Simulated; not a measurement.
# Formation energy and levels of the substitutional impurity Pb_Ga in Ga2O3 (C2/m)

Wanted: the transition levels of a substitutional impurity in Ga2O3 (C2/m), from a cell of 120 host atoms with 1 Ga taken out and 1 Pb put in.

Calculated with an electronic-structure code; place-levels on r2SCAN runs: charge-transition levels and formation energies with image-charge correction and potential alignment at the atomic sites; PAW set soft_1.

Experimental background.

For Ga2O3, beta, monoclinic (bulk crystal), “Cd acceptors in Ga2O3, an atomistic view” (2019, arxiv:1908.09569) quotes earlier work: band gap (experimental band gap) 4.85 eV [literature value quoted in passing for comparison with DFT; polarization and direct or …].

### Step 1. Starting point

The cell holds 120 atoms: 47 Ga, 72 O and 1 Pb. Cell: a = 12.253 Å, b = 9.117 Å, c = 11.616 Å, α = 90.0°, β = 103.8°, γ = 90.0°. It derives from Ga2O3 (space group C2/m). Nearest the centre at fractional (0.591, 0.500, 0.397): Pb48 at 0.00 Å, O78 at 1.83 Å, O90 at 1.84 Å, O50 at 1.84 Å, O56 at 1.87 Å, Ga88 at 3.04 Å, Ga8 at 3.04 Å, Ga42 at 3.28 Å.

Screening for the image-charge correction: ε∞ = (4.07, 4.18, 4.18), ε0 = principal values (10.78, 10.83, 13.86), computed on the host (DFPT, PBEsol, on the r2SCAN cell), and a cell off the functional's own equilibrium shifts the ionic part.

The cell's shortest repeat is 9.1 Å.

### Step 2. What was run first

Levels follow from differences of total energies between charge states, each relaxed by itself.

Random displacements of about 0.05 Å break the site symmetry at the start, so that the relaxation can reach a distorted minimum if there is one. Forces are taken at one point at (¼, ¼, ¼). The cell holds 1 electron more than the neutral one, with a uniform background that keeps it neutral on the whole.

The sampling was tested on the host first: at the k-points planned (1x1x1 shifted 0.25 0.25 0.25) its energy lies 0.000 eV an atom from the dense-mesh value, under the bound of 0.02 eV set for this test; that bounds the host's error, not the defect's.

One of the inputs; charge, spin and start change from state to state.

File qm1.relax/input.yaml:

```yaml
crystal:
  lattice:
    - [12.25319083, 0.0, -0.00523009]
    - [0.0, 3.03896096, 0.0]
    - [-1.38346229, 0.0, 5.64095242]
  atoms:
    - { symbol: Ga, position: [0.34129147, 0.0, 0.68554557] }
    - { symbol: Ga, position: [0.84129147, 0.5, 0.68554557] }
    - { symbol: Ga, position: [0.15870853, 0.5, 0.31445443] }
    - { symbol: Ga, position: [0.65870853, 0.0, 0.31445443] }
    - { symbol: Ga, position: [0.4094761, 0.5, 0.2051927] }
    - { symbol: Ga, position: [0.9094761, 0.0, 0.2051927] }
    - { symbol: Ga, position: [0.0905239, 0.0, 0.7948073] }
    - { symbol: Ga, position: [0.5905239, 0.5, 0.7948073] }
    - { symbol: O, position: [0.003746, 0.5, 0.74380369] }
    - { symbol: O, position: [0.503746, 0.0, 0.74380369] }
    - { symbol: O, position: [0.496254, 0.0, 0.25619631] }
    - { symbol: O, position: [0.996254, 0.5, 0.25619631] }
    - { symbol: O, position: [0.32666853, 0.5, 0.43647625] }
    - { symbol: O, position: [0.82666853, 0.0, 0.43647625] }
    - { symbol: O, position: [0.17333147, 0.0, 0.56352375] }
    - { symbol: O, position: [0.67333147, 0.5, 0.56352375] }
    - { symbol: O, position: [0.16419004, 0.0, 0.10911846] }
    - { symbol: O, position: [0.66419004, 0.5, 0.10911846] }
    - { symbol: O, position: [0.33580996, 0.5, 0.89088154] }
    - { symbol: O, position: [0.83580996, 0.0, 0.89088154] }
  supercell: [1, 3, 2]
  defects: [{ substitution: { at: 47, symbol: Pb } }]
total_charge: -1
basis:
  ecutwfc: 500
  xc_grid: 2
hamiltonian:
  xc: r2scan
  pseudopotentials: { kind: paw, paw: { folder: soft_1 } }
kpoints:
  mp_grid: { grid: [1, 1, 1], shift: [0.25, 0.25, 0.25] }
scf:
  occupations: { method: fixed }
  max_iter: 100
output:
  forces: true
  charged_corrections:
    epsilon: [4.07, 4.18, 4.18]
    static_epsilon: [[11.02, 0.0, -0.83], [0.0, 10.83, 0.0], [-0.83, 0.0, 13.62]]
relax:
  f_tol: 0.02
  max_steps: 80
  random_displacement: { amplitude: 0.05, seed: 9193 }
checkpoint:
  write: "../qm1.relax.run"
  compress: false
  write_wavefunctions: true
  write_every: 100000
```

Started as:

```bash
$ dft run input.yaml --threads 32 --pin off --max-ram 56524MiB --backend cuda --events-out ev --progress --plain --runs-dir out --max-vram 78GiB
```

The relaxed structure is kept and the sampling changed to a 2×2×2 shifted mesh.

The run of this state that the levels use, under r2SCAN:

File qm1.point/input.yaml:

```yaml
crystal:
  checkpoint: "../qm1.relax.run"
  host: checkpoint
total_charge: -1
basis:
  ecutwfc: 500
  xc_grid: 2
hamiltonian:
  xc: r2scan
  pseudopotentials: { kind: paw, paw: { folder: soft_1 } }
kpoints:
  mp_grid: { grid: [2, 2, 2], shift: [0.5, 0.5, 0.5] }
scf:
  occupations: { method: fermi_dirac, width: 0.01 }
  max_iter: 100
output:
  forces: true
  eigenvalues: true
  charged_corrections:
    epsilon: [4.07, 4.18, 4.18]
    static_epsilon: [[11.02, 0.0, -0.83], [0.0, 10.83, 0.0], [-0.83, 0.0, 13.62]]
    defect_position: [0.590524, 0.5, 0.397404]
  eigenstates: { localisation: true }
  populations: true
  band_densities: [{ bands: [v1, v1] }, { bands: [c1, c1] }]
  write_density: true
  write_potential: true
  volumetric_format: npy
checkpoint:
  read: "../qm1.relax.run"
  write: "../qm1.point.run"
  compress: false
  write_wavefunctions: false
  write_every: 100000
```

Relaxations under r2SCAN at one point at (¼, ¼, ¼); times on 1 × NVIDIA GB200 with 32 threads of Arm Neoverse V2, shared host:

```csv
charge,moment (μB),occupations,outcome,steps,largest displacement against the far atoms (Å),time
−1,0,fixed,converged,9,0.43,14 s
0,1,fixed,converged,8,0.33,19 s
```

Single points under r2SCAN at a 2×2×2 shifted mesh; times on 1 × NVIDIA GB200 with 32 threads of Arm Neoverse V2, shared host:

```csv
charge,moment (μB),occupations,outcome,time
−1,0,fermi-dirac,converged,8.7 s
0,1,fermi-dirac,converged,16 s
```

Distances (Å) from Pb48 to the nearest atoms after relaxation with r2SCAN:

```csv
charge,moment (μB),1.,2.,3.,4.,5.,6.
−1,0,O 2.20,O 2.20,O 2.21,O 2.24,Ga 3.07,Ga 3.08
0,1,O 2.11,O 2.12,O 2.12,O 2.15,Ga 3.09,Ga 3.09
```

### Step 3. Placing the levels, r2SCAN

A charged cell interacts with its images and the background, and its potential has another zero than the host's. place-levels removes the first by a point-charge model, screened by the static dielectric constant since the ions have relaxed around the charge, and the second by comparing potentials at atoms far from the defect.

The host is a run of the defect-free crystal in the same cutoffs, grids and k-points, so that basis and sampling errors cancel in part in the differences. Its band edges come from a run of the primitive cell that searches the zone for them. The host is run in a cell of 20 atoms on a matching mesh. Chemical potentials are energies per atom of Ga (alpha-Ga (Cmce)) and Pb (fcc), run with the same functional and cutoff.

File levels.point.yaml:

```yaml
host:
  run: host.point.run
  levels_from: { run: edges.point.run }
states: [qm1.point.run, q0_M1.point.run]
geometry_from:
  qm1.point.run: qm1.relax.run
  q0_M1.point.run: q0_M1.relax.run
  host.point.run: host.relax.run
chemical_potentials:
  Ga:
    energy: -3790.270342
    dataset: <sha256 of the dataset>
  Pb:
    energy: -11922.911313
    dataset: "<sha256 of the dataset>"
epsilon: [4.07, 4.18, 4.18]
static_epsilon:
  - [11.02, 0.0, -0.83]
  - [0.0, 10.83, 0.0]
  - [-0.83, 0.0, 13.62]
vertical:
  - { from: qm1.point.run, to: qm1.point_neutral.run }
```

Started as:

```bash
$ dft place-levels levels.point.yaml -- --threads 32 --pin off --max-ram 56524MiB --backend cuda --max-vram 78GiB
```

Numbers of over 12 decimals in the logs are rounded to 6 here.

The log of the run:

```text
[... repeated set-up lines and file paths are left out, and long positions are rounded to six places ...]
(0/-1) 2.686 eV above the valence edge, 0.349 eV under the conduction edge
formation energy of charge 0: +4.764 eV with the Fermi level at the valence edge
formation energy of charge -1: +7.450 eV with the Fermi level at the valence edge
vertical -1 to 0: no energy, since no alignment is typed
  the change from vertical[0].from (qm1.point.run) to vertical[0].to (qm1.point_neutral.run): by its potential at epsilon [4.07, 4.18, 4.18] it stands at 0.594 0.500 0.400, with an rms radius of about 2.0 Å (1.1 1.2 1.2 Å across the planes of the cell's [...]
  edges by r2scan of host.levels_from (edges.point.run), its mesh sampled to repeats of 27.35 Å (the valence edge +0.028 eV and the conduction edge -0.706 eV from those of the host's own run), gap 3.035 eV; the host is sampled to repeats of 29.47 Å
  the defect's cells are sampled to repeats of 29.47 Å, like sampling
  charge 0: +0.000 eV for its dipole among its images, +0.000 omitted
  charge -1: -231051.9902 eV with its correction of -0.008 eV, at epsilon [[11.02, 0, -0.83], [0, 10.83, 0], [-0.83, 0, 13.62]], aligned at sites: +0.1666 eV, mean over 80 atomic sites at or beyond 4.56 Å from the defect at [0.5905, 0.5000, 0.3974], with [...]
  of states[1] (q0_M1.point.run): its displacements don't fall off away from the defect: farther atoms stand 0.016 Å off the host's places. [...]
  of states[0] (qm1.point.run): its displacements don't fall off away from the defect: farther atoms stand 0.023 Å off the host's places. [...]
  of vertical[0].from (qm1.point.run): its displacements don't fall off away from the defect: farther atoms stand 0.023 Å off the host's places. [...]
  of vertical[0].to (qm1.point_neutral.run): its displacements don't fall off away from the defect: farther atoms stand 0.023 Å off the host's places. [...]
```

The job ended after 0.25 s (32 threads of Arm Neoverse V2, shared host).

Under r2SCAN the gap is 3.04 eV, (0/−1) 2.69 eV.

Levels between the charges placed, in eV above the valence top:

```csv
,gap (eV),(0/−1)
r2SCAN,3.04,2.69
```

Corrections by state:

```csv
charge,moment (μB),image terms and alignment (eV),band filling (eV),ε used,"over the lowest of its charge, as the program ranks them, band filling apart (eV)"
0,1.0,0.000,-,-,0.000
−1,0.0,-0.008,-,"principal values (10.78, 10.83, 13.86)",0.000
```

The charged structures listed were also run neutral, and place-levels reads from each pair, by the potential or the spins, how wide the charge is by which they differ; that can be the carrier of either run.

```csv
charge,rms radius (Å),spread where it is widest against the cell (Å),wide from (Å),reading
−1,2.0,1.17,1.58,narrow
```

The neutral runs of these pairs need not share the spin of the lowest neutral state, and very wide values only mean spread over the cell.

From the program's caveats on the states, each cut to its opening words:

- charge 0 (1 μB): its displacements don't fall off away from the defect: farther atoms stand 0.016 Å off the host's places
- charge 0 (1 μB): flagged: stability check not made
- charge −1: its displacements don't fall off away from the defect: farther atoms stand 0.023 Å off the host's places

The host's formation energy from the elements is -2.085 eV per atom; it sets how far the chemical potentials can move.

Limit set by the element alone; other compounds of these elements are not counted. Chemical potentials from the elements' reference states: Ga 0.00 eV, O -3.48 eV, Pb 0.00 eV. Formation energies (Ga-rich), with the Fermi level at the valence top and at the conduction bottom (gap 3.04 eV):

```csv
charge,at valence top (eV),at conduction bottom (eV),correction included (eV)
0,4.76,4.76,0.00
−1,7.45,4.41,-0.01
```

Fermi level (eV), lowest formation energy (eV) and a bar from the least value:
```
     0.00       4.76 ##############################
     0.28       4.76 ##############################
     0.55       4.76 ##############################
     0.83       4.76 ##############################
     1.10       4.76 ##############################
     1.38       4.76 ##############################
     1.66       4.76 ##############################
     1.93       4.76 ##############################
     2.21       4.76 ##############################
     2.48       4.76 ##############################
     2.76       4.69 ########################
     3.04       4.41
```

Limit set by the element alone; other compounds of these elements are not counted. Chemical potentials from the elements' reference states: O 0.00 eV, Ga -5.21 eV, Pb 0.00 eV. Formation energy by charge state (O-rich; gap 3.04 eV):

```csv
charge,at valence top (eV),at conduction bottom (eV),correction included (eV)
0,-0.45,-0.45,0.00
−1,2.24,-0.80,-0.01
```

(Fermi level (eV), lowest formation energy (eV)): (0.00, -0.45), (0.28, -0.45), (0.55, -0.45), (0.83, -0.45), (1.10, -0.45), (1.38, -0.45), (1.66, -0.45), (1.93, -0.45), (2.21, -0.45), (2.48, -0.45), (2.76, -0.52), (3.04, -0.80)

### Step 4. The same at the relaxations' own k-points

The relaxations' own energies give the levels at their sampling, for comparison.

File levels.relax_mesh.yaml:

```yaml
host:
  run: host.relax.run
  levels_from: { run: edges.relax.run }
states: [qm1.relax.run, q0_M1.relax.run]
chemical_potentials:
  Ga:
    energy: -3790.270342
    dataset: <sha256 of the dataset>
  Pb:
    energy: -11922.911313
    dataset: "<sha256 of the dataset>"
```

Started as:

```bash
$ dft place-levels levels.relax_mesh.yaml -- --threads 32 --pin off --max-ram 56524MiB --backend cuda --max-vram 78GiB
```

The log of the run:

```text
(0/-1) 2.695 eV above the valence edge, 0.340 eV under the conduction edge
formation energy of charge 0: +4.768 eV with the Fermi level at the valence edge
formation energy of charge -1: +7.463 eV with the Fermi level at the valence edge
  edges by r2scan of host.levels_from (edges.relax.run), its mesh sampled to repeats of 27.35 Å (the valence edge +0.047 eV and the conduction edge -0.872 eV from those of the host's own run), gap 3.035 eV; the host is sampled to repeats of 14.77 Å
[... the lines on each state left out ...]
```

The job ended after 0.11 s (32 threads).

Levels between neighbouring charges, in eV above the valence top:

```csv
,gap (eV),(0/−1)
"one point at (¼, ¼, ¼)",3.04,2.70
a 2×2×2 shifted mesh,3.04,2.69
```

Going from one point at (¼, ¼, ¼) to a 2×2×2 shifted mesh moves the levels that carry no band-filling term by up to 0.01 eV and formation energies against the elements by up to 0.01 eV.

### Step 5. Placing the levels, PBEsol

PBEsol on the same structure is run to see how far the result rests on the functional, though not on the errors that semilocal functionals share; the sampling changes too, to one point at (¼, ¼, ¼), so differences hold both changes.

qm1.pbesol/input.yaml, as its differences from qm1.point/input.yaml of step 2:

```diff
@@ -5,9 +5,9 @@
 basis:
-  ecutwfc: 500
+  ecutwfc: 420
   xc_grid: 2
 hamiltonian:
-  xc: r2scan
-  pseudopotentials: { kind: paw, paw: { folder: soft_1 } }
+  xc: pbesol
+  pseudopotentials: { kind: paw, paw: { folder: soft_1 }, xc_functional: pbe }
 kpoints:
-  mp_grid: { grid: [2, 2, 2], shift: [0.5, 0.5, 0.5] }
+  mp_grid: { grid: [1, 1, 1], shift: [0.25, 0.25, 0.25] }
 scf:
@@ -29,4 +29,3 @@
 checkpoint:
-  read: "../qm1.relax.run"
-  write: "../qm1.point.run"
+  write: "../qm1.pbesol.run"
   compress: false
```

Elapsed: 2.7 s, on 1 × NVIDIA GB200 with 32 threads; peak memory 1.8 GiB.

File levels.pbesol.yaml:

```yaml
host:
  run: host.pbesol.run
  levels_from: { run: edges.pbesol.run }
states: [qm1.pbesol.run, q0_M1.pbesol.run]
geometry_from:
  qm1.pbesol.run: qm1.relax.run
  q0_M1.pbesol.run: q0_M1.relax.run
  host.pbesol.run: host.relax.run
chemical_potentials:
  Ga:
    energy: -3743.205341
    dataset: <sha256 of the dataset>
  Pb:
    energy: -11757.162687
    dataset: "<sha256 of the dataset>"
```

Started as:

```bash
$ dft place-levels levels.pbesol.yaml -- --threads 32 --pin off --max-ram 56524MiB --backend cuda --max-vram 78GiB
```

The log of the run:

```text
(0/-1) 2.326 eV above the valence edge, in the conduction band
formation energy of charge 0: +4.475 eV with the Fermi level at the valence edge
formation energy of charge -1: +6.801 eV with the Fermi level at the valence edge
  edges by pbesol of host.levels_from (edges.pbesol.run), its mesh sampled to repeats of 27.35 Å (the valence edge +0.048 eV and the conduction edge -0.910 eV from those of the host's own run), gap 2.276 eV; the host is sampled to repeats of 14.77 Å
[... the lines on each state left out ...]
```

The job ended after 0.19 s (32 threads).

Under PBEsol the gap is 2.28 eV, (0/−1) 2.33 (outside the gap) eV.

### Step 6. Cost and result

Levels between neighbouring charges, in eV above each run's own valence top:

```csv
,gap (eV),(0/−1),GPU time a state at this stage (restarts are quicker than cold starts)
"r2SCAN, 2×2×2 shifted mesh",3.04,2.69,12 s
"PBEsol on r2SCAN structures, (¼, ¼, ¼)",2.28,2.33,4.9 s
```

### Step 7. Results

* gap of the host: 3.04 eV (r2SCAN)
* level (0/minus 1): 2.69 eV above the valence top
* lowest of the charges placed, just above the valence top (0.02 eV): 0
* lowest of the charges placed, just below the conduction bottom (0.02 eV): −1
* lowest formation energy at mid-gap of the charges run, Ga-rich: 4.76 eV
* lowest formation energy at mid-gap of the charges run, O-rich: -0.45 eV

What this shows: Of the charges placed (−1 and 0), the lowest changes at 2.69 eV (0/−1) above the valence top, in a gap of 3.04 eV. Charges above 0 and below −1 were not placed, so these runs say nothing of levels that involve them. States placed: 0 at 1 μB; −1 at 0 μB. Other spin states or structures, where not listed, weren't placed. Pb is taken at its element; compounds, which aren't counted here, bound the chemical potentials and would shift these formation energies. The lowest formation energy (O-rich) is negative across the gap, so the defect would form by itself: these chemical potentials lie beyond what competing compounds allow, or the host is unstable against it. Going from one point at (¼, ¼, ¼) to a 2×2×2 shifted mesh moves the levels that carry no band-filling term by up to 0.01 eV and formation energies against the elements by up to 0.01 eV. What this leaves open: r2SCAN makes the gap too small and tends to spread out bound carriers; where a gas molecule sets a chemical potential or the host's formation energy, its binding is uncorrected; spin–orbit coupling, which can matter with heavy atoms, is left out.

Computed beside measured:

| quantity | measured | PBEsol | r2SCAN |
| --- | --- | --- | --- |
| band gap (least gap of the host) (eV) | 4.85 | 2.28 (-2.57 eV) | 3.04 (-1.81 eV) |

Measured values from arxiv:1908.09569 (2019).

How well it matches: For the band gap, of the levels listed nearest comes r2SCAN (-1.81 eV, a clear miss) and farthest PBEsol (-2.57 eV, a clear miss). Local and semilocal functionals usually give gaps below the measured ones. Zero-point and thermal motion shift the measured gap.

[Logs are printed without paths, hosts, clocks, repeated set-up lines and the standing remarks that a program may print on its own settings, such as how far it seeks lower states.]

[Hosts, paths, dates, database ids (printed as entryN), source tags and the programs' standing remarks are cut or masked in the printed files.]

[Where a table of states has a column of steps, it counts the stored structures, which are thinned; the runs took as many ionic steps or more.]

[A defect's name tells the site on which it was built; relaxed atoms can leave that site.]

[For some hosts the program warned that the k-mesh of the response run may be too coarse for force constants and the static dielectric constant; such warnings are not shown here.]
